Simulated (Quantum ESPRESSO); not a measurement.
# TePb (Fm-3m): phonons by level of theory, part 2 of 6

Wanted: the same phonon run on TePb (Fm-3m) at several levels.

Quantum ESPRESSO 7.5; DFT LDA, scalar-relativistic, plane waves, PseudoDojo norm-conserving pseudopotentials.

So far. Step 2 (A probe with smearing): A gap of 0.66 eV opens on this mesh, so the crystal is taken as an insulator; the start stands at -1.7 GPa. Step 4 (Self-consistent run for the response): The cell stands at -0.0030 GPa, close enough for phonons.

### 5. Zone-centre response

At q = 0 one unit cell holds all displacements; symmetry groups them into irreducible representations that are solved one by one. The response to a field gives ε∞ and the Born charges, which polar modes need.

File ph.in:

```
phonons
&INPUTPH
  prefix = 'x'
  outdir = './tmp'
  fildyn = 'g.dyn'
  tr2_ph = 1.0d-18
  epsil  = .true.
/
0.000000000000 0.000000000000 0.000000000000
```

On the command line:

```console
$ OMP_NUM_THREADS=1 mpirun -n 4 ph.x -nk 4 -in ph.in > ph.out
```

What it wrote:

```text
[banners, grids, parts of the stress and lines that vanish by symmetry left out]
[banner, memory and clock lines left out]
Program PHONON v.7.5

     ./tmp/x.save/

     IMPORTANT: XC functional enforced from input :
     Exchange-correlation= PW
                           (   1   4   0   0   0   0   0)
     Any further DFT definition will be discarded
     Please, verify this is what you really want

     G-vector sticks info

     Reading collected, re-writing distributed wavefunctions in ./tmp/

     Number and degeneracy of irreps per q-point
       N         xq(1)         xq(2)         xq(3)   N irreps
       1   0.000000000   0.000000000   0.000000000       2
        3   3

     Calculation of q =    0.0000000   0.0000000   0.0000000

     phonons

     bravais-lattice index     =            2
     lattice parameter (alat)  =      12.0572  a.u.
     unit-cell volume          =     438.2047 (a.u.)^3
     number of atoms/cell      =            2
     number of atomic types    =            2
     kinetic-energy cut-off    =      82.0000  Ry
     charge density cut-off    =     328.0000  Ry
     convergence threshold     =      1.0E-18
     beta                      =       0.7000
     number of iterations used =            4
     Exchange-correlation= PW
                           (   1   4   0   0   0   0   0)

     celldm(1)=   12.05718  celldm(2)=    0.00000  celldm(3)=    0.00000
     celldm(4)=    0.00000  celldm(5)=    0.00000  celldm(6)=    0.00000

     crystal axes: (cart. coord. in units of alat)
               a(1) = ( -0.5000  0.0000  0.5000 )
               a(2) = (  0.0000  0.5000  0.5000 )
               a(3) = ( -0.5000  0.5000  0.0000 )

     reciprocal axes: (cart. coord. in units 2 pi/alat)
               b(1) = ( -1.0000 -1.0000  1.0000 )
               b(2) = (  1.0000  1.0000  1.0000 )
               b(3) = ( -1.0000  1.0000 -1.0000 )

     Atoms inside the unit cell:

     Cartesian axes

     site n.  atom      mass           positions (alat units)
        1  Te    127.6000   tau(    1) = (   -0.50000    0.50000    0.50000  )
        2  Pb    207.2000   tau(    2) = (    0.00000    0.00000    0.00000  )

     Computing dynamical matrix for
                    q = (   0.0000000   0.0000000   0.0000000 )

     49 Sym.Ops. (with q -> -q+G )

     G cutoff = 1207.8290  (  43895 G-vectors)     FFT grid: ( 50, 50, 50)
     number of k points=    29
                       cart. coord. in units 2pi/alat
        k(    1) = (   0.0000000   0.0000000   0.0000000), wk =   0.0039062
        k(    2) = (  -0.1250000   0.1250000  -0.1250000), wk =   0.0312500
        k(    3) = (  -0.2500000   0.2500000  -0.2500000), wk =   0.0312500
        [... further k-points left out ...]

     PseudoPot. # 1 for Te read from file:
     ./pseudo/Te.upf
     Pseudo is Norm-conserving + core correction, Zval = 16.0
     Using radial grid of 1278 points,  6 beta functions with:
                l(1) =   0
                l(2) =   0
                l(3) =   1
                l(4) =   1
                l(5) =   2
                l(6) =   2

     PseudoPot. # 2 for Pb read from file:
     ./pseudo/Pb.upf
     Pseudo is Norm-conserving + core correction, Zval = 14.0
     Using radial grid of 1638 points,  6 beta functions with:
                l(1) =   0
                l(2) =   0
                l(3) =   1
                l(4) =   1
                l(5) =   2
                l(6) =   2

     Mode symmetry, O_h (m-3m)  point group:

     Electric field:
     Dielectric constant
     Born effective charges as d Force / d E

     Atomic displacements:
     There are    2 irreducible representations

     Representation     1      3 modes -  To be done

     Representation     2      3 modes -  To be done

     Alpha used in Ewald sum =   2.8000

     Electric Fields Calculation

      iter #   1   av.it.:   7.3
      thresh= 1.000E-02 alpha_mix =  0.700 |ddv_scf|^2 =  1.581E-07

      iter #   2   av.it.:  14.3
      thresh= 3.976E-05 alpha_mix =  0.700 |ddv_scf|^2 =  6.465E-08

      iter #   3   av.it.:  13.8
      thresh= 2.543E-05 alpha_mix =  0.700 |ddv_scf|^2 =  1.508E-09

      iter #   4   av.it.:  14.3
      thresh= 3.884E-06 alpha_mix =  0.700 |ddv_scf|^2 =  8.724E-11

      iter #   5   av.it.:  14.0
      thresh= 9.340E-07 alpha_mix =  0.700 |ddv_scf|^2 =  4.619E-12

      iter #   6   av.it.:  14.1
      thresh= 2.149E-07 alpha_mix =  0.700 |ddv_scf|^2 =  7.602E-15

      iter #   7   av.it.:  14.2
      thresh= 8.719E-09 alpha_mix =  0.700 |ddv_scf|^2 =  3.767E-17

      iter #   8   av.it.:  14.2
      thresh= 6.137E-10 alpha_mix =  0.700 |ddv_scf|^2 =  1.351E-18

      iter #   9   av.it.:  14.1
      thresh= 1.162E-10 alpha_mix =  0.700 |ddv_scf|^2 =  5.669E-21

     End of electric fields calculation

          Dielectric constant in cartesian axis

          (      34.583419663       0.000000000      -0.000000000 )
          (      -0.000000000      34.583419663       0.000000000 )
          (       0.000000000       0.000000000      34.583419663 )

          Effective charges (d Force / dE) in cartesian axis without acoustic sum rule applied (asr)

           atom    1  Te    Mean Z*:       -5.90127
      Ex  (       -5.90127       -0.00000       -0.00000 )
      Ey  (       -0.00000       -5.90127        0.00000 )
      Ez  (       -0.00000        0.00000       -5.90127 )
           atom    2  Pb    Mean Z*:        5.84587
      Ex  (        5.84587       -0.00000       -0.00000 )
      Ey  (       -0.00000        5.84587        0.00000 )
      Ez  (       -0.00000        0.00000        5.84587 )

          Effective charges Sum: Mean:       -0.05540
             -0.05540       -0.00000       -0.00000
             -0.00000       -0.05540        0.00000
             -0.00000        0.00000       -0.05540

          Effective charges (d Force / dE) in cartesian axis with asr applied:
           atom    1  Te    Mean Z*:       -5.87357
      E*x (       -5.87357       -0.00000       -0.00000 )
      E*y (       -0.00000       -5.87357        0.00000 )
      E*z (       -0.00000       -0.00000       -5.87357 )
           atom    2  Pb    Mean Z*:        5.87357
      E*x (        5.87357        0.00000        0.00000 )
      E*y (        0.00000        5.87357       -0.00000 )
      E*z (        0.00000        0.00000        5.87357 )

     Representation #   1 modes #   1   2   3

     Self-consistent Calculation

      iter #   1   av.it.:   8.1
      thresh= 1.000E-02 alpha_mix =  0.700 |ddv_scf|^2 =  1.388E-06

      iter #   2   av.it.:  14.3
      thresh= 1.178E-04 alpha_mix =  0.700 |ddv_scf|^2 =  9.075E-07

      iter #   3   av.it.:  13.9
      thresh= 9.526E-05 alpha_mix =  0.700 |ddv_scf|^2 =  8.945E-10

      iter #   4   av.it.:  14.1
      thresh= 2.991E-06 alpha_mix =  0.700 |ddv_scf|^2 =  5.985E-11

      iter #   5   av.it.:  14.7
      thresh= 7.736E-07 alpha_mix =  0.700 |ddv_scf|^2 =  2.280E-12

[...]
End of self-consistent calculation

     Convergence has been achieved

     Representation #   2 modes #   4   5   6

     Self-consistent Calculation

[...]
iter #   3   av.it.:  14.2
      thresh= 9.538E-05 alpha_mix =  0.700 |ddv_scf|^2 =  7.252E-09

      iter #   4   av.it.:  14.1
      thresh= 8.516E-06 alpha_mix =  0.700 |ddv_scf|^2 =  1.170E-10

      iter #   5   av.it.:  14.2
      thresh= 1.082E-06 alpha_mix =  0.700 |ddv_scf|^2 =  4.567E-13

      iter #   6   av.it.:  14.2
      thresh= 6.758E-08 alpha_mix =  0.700 |ddv_scf|^2 =  7.257E-15

      iter #   7   av.it.:  13.9
      thresh= 8.519E-09 alpha_mix =  0.700 |ddv_scf|^2 =  1.637E-16

      iter #   8   av.it.:  13.6
      thresh= 1.279E-09 alpha_mix =  0.700 |ddv_scf|^2 =  3.756E-18

      iter #   9   av.it.:  14.3
      thresh= 1.938E-10 alpha_mix =  0.700 |ddv_scf|^2 =  4.075E-20

     End of self-consistent calculation

     Convergence has been achieved

     Number of q in the star =    1
     List of q in the star:
          1   0.000000000   0.000000000   0.000000000

          Dielectric constant in cartesian axis

          (      34.583419663       0.000000000      -0.000000000 )
          (      -0.000000000      34.583419663       0.000000000 )
          (       0.000000000       0.000000000      34.583419663 )

          Effective charges (d Force / dE) in cartesian axis without acoustic sum rule applied (asr)

           atom    1  Te    Mean Z*:       -5.90127
      Ex  (       -5.90127       -0.00000       -0.00000 )
      Ey  (       -0.00000       -5.90127        0.00000 )
      Ez  (       -0.00000        0.00000       -5.90127 )
           atom    2  Pb    Mean Z*:        5.84587
      Ex  (        5.84587       -0.00000       -0.00000 )
      Ey  (       -0.00000        5.84587        0.00000 )
      Ez  (       -0.00000        0.00000        5.84587 )

          Effective charges Sum: Mean:       -0.05540
             -0.05540       -0.00000       -0.00000
             -0.00000       -0.05540        0.00000
             -0.00000        0.00000       -0.05540

          Effective charges (d Force / dE) in cartesian axis with asr applied:
           atom    1  Te    Mean Z*:       -5.87357
      E*x (       -5.87357       -0.00000       -0.00000 )
      E*y (       -0.00000       -5.87357        0.00000 )
      E*z (       -0.00000       -0.00000       -5.87357 )
           atom    2  Pb    Mean Z*:        5.87357
      E*x (        5.87357        0.00000        0.00000 )
      E*y (        0.00000        5.87357       -0.00000 )
      E*z (        0.00000        0.00000        5.87357 )

     Diagonalizing the dynamical matrix

     q = (    0.000000000   0.000000000   0.000000000 )

 **************************************************************************
     freq (    1) =       0.032064 [THz] =       1.069546 [cm-1]
     freq (    2) =       0.032064 [THz] =       1.069546 [cm-1]
     freq (    3) =       0.032064 [THz] =       1.069546 [cm-1]
     freq (    4) =       1.345353 [THz] =      44.876133 [cm-1]
     freq (    5) =       1.345353 [THz] =      44.876133 [cm-1]
     freq (    6) =       1.345353 [THz] =      44.876133 [cm-1]
 **************************************************************************

     Mode symmetry, O_h (m-3m)  point group:

     freq (   1-   3) =          1.1  [cm-1]   --> T_1u G_15  G_4- I
     freq (   4-   6) =         44.9  [cm-1]   --> T_1u G_15  G_4- I
```

It took 8 min on 4 MPI ranks of Arm Neoverse V1, shared host.

Numbers from this step:

| Item | Value |
| --- | --- |
| miss of the charge sum rule | 0.05540 e |
| largest acoustic frequency at the zone centre before the sum rule | 1.07 cm⁻¹ |
| highest optical zone-centre mode (no LO-TO term) | 44.88 cm⁻¹ |
| lowest optical zone-centre mode | 44.88 cm⁻¹ |
| mean high-frequency dielectric constant | 34.58 |
| largest Born charge in size (third of the trace) | 5.901 e |

Born charge (rows field, columns displacement), before the sum rule (e), principal values of the symmetric part by kind of site:

| atom | atoms with these values | low | middle | high | mean |
| --- | --- | --- | --- | --- | --- |
| Te1 | 1 | -5.90 | -5.90 | -5.90 | -5.90 |
| Pb2 | 1 | 5.85 | 5.85 | 5.85 | 5.85 |

In full for Te1:

```
-5.90  0.00  0.00
 0.00 -5.90  0.00
 0.00  0.00 -5.90
```

High-frequency dielectric tensor:

```
34.58  0.00  0.00
 0.00 34.58  0.00
 0.00  0.00 34.58
```

The acoustic modes at Γ come out as far as 1.1 cm⁻¹ from zero, where they should vanish, a small numerical error; the Born charges miss their sum rule by 0.055 e, too much: mesh or cutoff is short for the field response.

### 6. Modes with the sum rule

A rigid shift of the crystal must cost nothing, but grids and finite bases break this; the acoustic sum rule is imposed before the matrix is diagonalised again. With Born charges the intensities follow, and the static dielectric tensor.

File dynmat.in:

```
&INPUT
  fildyn = 'g.dyn'
  asr    = 'simple'
  fileig = 'dynmat.eig'
  lperm  = .true.
/
```

On the command line:

```console
$ dynmat.x -in dynmat.in > dynmat.out
```

What it wrote:

```text
[banner, memory and clock lines left out]
Program DYNMAT v.7.5

     Reading Dynamical Matrix from file g.dyn
     ...Force constants read
     ...epsilon and Z* read
     A direction for q was not specified:TO-LO splitting will be absent

     Polarizability (A^3 units)
     multiply by 0.082004 for Clausius-Mossotti correction
       173.538347   -0.000000    0.000000
         0.000000  173.538347    0.000000
        -0.000000    0.000000  173.538347

     IR activities are in (D/A)^2/amu units

# mode   [cm-1]    [THz]      IR
    1      0.00    0.0000    0.0000
    2      0.00    0.0000    0.0000
    3      0.00    0.0000    0.0000
    4     44.84    1.3441   10.0790
    5     44.84    1.3441   10.0790
    6     44.84    1.3441   10.0790

Electronic dielectric permittivity tensor (relative, adimensional)
        34.583420   -0.000000    0.000000
         0.000000   34.583420    0.000000
        -0.000000    0.000000   34.583420

 ... with zone-center polar mode contributions
       199.268064    0.000000    0.000000
         0.000000  199.268064    0.000000
         0.000000    0.000000  199.268064
```

Wall time 0.45 s (1 thread).

Read from the output:

```
highest optical zone-centre mode (no LO-TO term) : 44.84 cm⁻¹
lowest optical zone-centre mode                  : 44.84 cm⁻¹
mean static dielectric constant                  : 199.3
```

Unit eigenvectors of the mass-weighted matrix after the sum rule; no LO-TO term. The modes at Γ (shares of kinetic energy by element, %):

| mode | frequency (cm⁻¹) | symmetry | Te % | Pb % |
| --- | --- | --- | --- | --- |
| 1 | 0.0 | acoustic | 38 | 62 |
| 2 | 0.0 | acoustic | 38 | 62 |
| 3 | 0.0 | acoustic | 38 | 62 |
| 4 | 44.8 | T1u | 62 | 38 |
| 5 | 44.8 | T1u | 62 | 38 |
| 6 | 44.8 | T1u | 62 | 38 |

Displacements in mode 5 (44.8 cm⁻¹), the largest set to 1:
```
Te1  0.00  0.00  1.00
Pb2  0.00  0.00 -0.62
```

Degenerate modes summed, no LO-TO term. Infrared lines, with heights relative to the strongest:

| position (cm⁻¹) | lines merged | label | IR intensity, relative |
| --- | --- | --- | --- |
| 45 | 3 | T1u | 100 |

Static dielectric tensor (ions relaxed, fixed cell):

```
199.3   0.0   0.0
  0.0 199.3   0.0
  0.0   0.0 199.3
```

The rule moves no optical mode by more than 0.1 cm⁻¹.

### 7. Modes along a direction of q (1 0 0)

A longitudinal polar mode sets up a macroscopic field that stiffens it; the term hangs on the direction from which q goes to zero.

File dynmat.in:

```
&INPUT
  fildyn = 'g.dyn'
  asr    = 'simple'
  fileig = 'dynmat.eig'
  q(1)   = 1.0
  q(2)   = 0.0
  q(3)   = 0.0
/
```

On the command line:

```console
$ dynmat.x -in dynmat.in > dynmat.out
```

What it wrote:

```text
[banner, memory and clock lines left out]
Program DYNMAT v.7.5

     Reading Dynamical Matrix from file g.dyn
     ...Force constants read
     ...epsilon and Z* read

     Polarizability (A^3 units)
     multiply by 0.082004 for Clausius-Mossotti correction
       173.538347   -0.000000    0.000000
         0.000000  173.538347    0.000000
        -0.000000    0.000000  173.538347

     IR activities are in (D/A)^2/amu units

# mode   [cm-1]    [THz]      IR
    1     -0.00   -0.0000    0.0000
    2      0.00    0.0000    0.0000
    3      0.00    0.0000    0.0000
    4     44.84    1.3441   10.0790
    5     44.84    1.3441   10.0790
    6    107.62    3.2264   10.0790
```

The job ended after 0.45 s (1 thread).

Read from the output:

| Quantity | Value |
| --- | --- |
| highest mode moved by the LO-TO term | 107.6 cm⁻¹ |

Zone-centre frequencies as printed; negative means imaginary. Modes:

| mode | frequency (cm⁻¹) |
| --- | --- |
| 1 | 0 |
| 2 | 0 |
| 3 | 0 |
| 4 | 44.84 |
| 5 | 44.84 |
| 6 | 107.6 |

The field moves one mode, from 45 to 108 cm⁻¹; the others stay.

### 8. Relaxation, PBE, PseudoDojo NC

Each level has its own equilibrium cell, and frequencies belong to that cell.

The potential files change with the level, under the same file names as before.

This step: DFT PBE, scalar-relativistic, plane waves, PseudoDojo norm-conserving pseudopotentials (Quantum ESPRESSO 7.5).

File relax.in:

```
&CONTROL
  calculation   = 'vc-relax'
  prefix        = 'x'
  outdir        = './tmp'
  pseudo_dir    = './pseudo'
  tprnfor       = .true.
  tstress       = .true.
  forc_conv_thr = 2.0d-05
  etot_conv_thr = 1.0d-07
  nstep         = 40
/
&SYSTEM
  ibrav       = 2
  celldm(1)   = 12.05717781
  nat         = 2
  ntyp        = 2
  ecutwfc     = 98
  occupations = 'fixed'
  nbnd        = 17
/
&ELECTRONS
  conv_thr         = 1.0d-11
  mixing_beta      = 0.7
  electron_maxstep = 100
/
&IONS
/
&CELL
  press_conv_thr = 0.2
/
ATOMIC_SPECIES
 Te    127.6000  Te.upf
 Pb    207.2000  Pb.upf
ATOMIC_POSITIONS crystal
 Te     0.500000000   0.500000000   0.500000000
 Pb     0.000000000   0.000000000   0.000000000
K_POINTS automatic
 8 8 8 0 0 0
```

On the command line:

```console
$ OMP_NUM_THREADS=1 mpirun -n 4 pw.x -nk 4 -in relax.in > relax.out
```

What it wrote:

```text
[banners, grids, parts of the stress and lines that vanish by symmetry left out]
[banner, memory and clock lines left out]
Program PWSCF v.7.5

[...]
kinetic-energy cutoff     =      98.0000  Ry
     charge density cutoff     =     392.0000  Ry
     scf convergence threshold =      1.0E-11
[...]
energy convergence thresh.=      1.0E-07
     force convergence thresh. =      2.0E-05
     press convergence thresh. =      2.0E-01
     Exchange-correlation= PBE
                           (   1   4   3   4   0   0   0)
[...]
48 Sym. Ops., with inversion, found
[...]
number of k points=    29
[...]
End of self-consistent calculation
[...]
highest occupied, lowest unoccupied level (ev):     9.6827   10.3329
!    total energy              =    -350.53774461 Ry
[...]
convergence has been achieved in  11 iterations
[...]
kinetic-energy cutoff     =      98.0000  Ry
     charge density cutoff     =     392.0000  Ry
     scf convergence threshold =      1.0E-13
[...]
press convergence thresh. =      2.0E-01
     Exchange-correlation= PBE
                           (   1   4   3   4   0   0   0)
[...]
48 Sym. Ops., with inversion, found
[...]
number of k points=    29
[...]
End of self-consistent calculation
[...]
highest occupied, lowest unoccupied level (ev):     8.2378    9.0709
!    total energy              =    -350.54297224 Ry
[...]
convergence has been achieved in  14 iterations
[...]
atom    1 type  1   force =     0.00000000    0.00000000    0.00000000
     atom    2 type  2   force =    -0.00000000   -0.00000000    0.00000000
     Total force =     0.000000     Total SCF correction =     0.000000
[...]
total   stress  (Ry/bohr**3)                   (kbar)     P=       -0.05
[...]
XML data file, charge density, pseudopotentials, collected wavefunctions
```

Run time: 2.7 min. Hardware: 4 MPI ranks.

Step by step:

| step | energy less that of the first step (eV) | largest force (eV/Å) | pressure (GPa) | volume (Å³) |
| --- | --- | --- | --- | --- |
| 1 | 0.0000 | 0.0000 | 4.14 | 64.94 |
| 2 | -0.0306 | 0.0000 | 3.00 | 66.31 |
| 3 | -0.0539 | 0.0000 | 1.87 | 67.85 |
| 4 | -0.0701 | 0.0000 | 0.38 | 70.21 |
| 5 | -0.0709 | 0.0000 | 0.03 | 70.84 |
| 6 | -0.0709 | 0.0000 | 0.00 | 70.89 |
| 7 | -0.0709 | 0.0000 | 0.00 | 70.89 |
| 8 | -0.0711 | 0.0000 | -0.01 | 70.89 |

| conventional cell, symmetrised | before | after | change |
| --- | --- | --- | --- |
| a (Å) | 6.380 | 6.570 | +3.0 % |
| b (Å) | 6.380 | 6.570 | +3.0 % |
| c (Å) | 6.380 | 6.570 | +3.0 % |
| volume (Å³/atom) | 32.47 | 35.44 | +9.2 % |

The relaxed structure:

```
Te Pb
1.0
    -3.28485    0.00000    3.28485
     0.00000    3.28485    3.28485
    -3.28485    3.28485    0.00000
Te Pb
1 1
Direct
  0.50000 0.50000 0.50000
  0.00000 0.00000 0.00000
```

This step gave:

```yaml
volume_per_atom: 35.44 Å³
pressure: -0.005 GPa
gap_on_the_k_mesh: 0.8331 eV
```

The volume changes by +9.2 % from the cell with which this run began.

[end of part 2 of 6]

[Host names and launcher messages were left out of these logs when they were recorded.]

[Logs are printed without paths, hosts, clocks, repeated set-up lines and the standing remarks that a program may print on its own settings, such as how far it seeks lower states.]

[Hosts, paths, dates, database ids (printed as entryN), source tags and the programs' standing remarks are cut or masked in the printed files.]
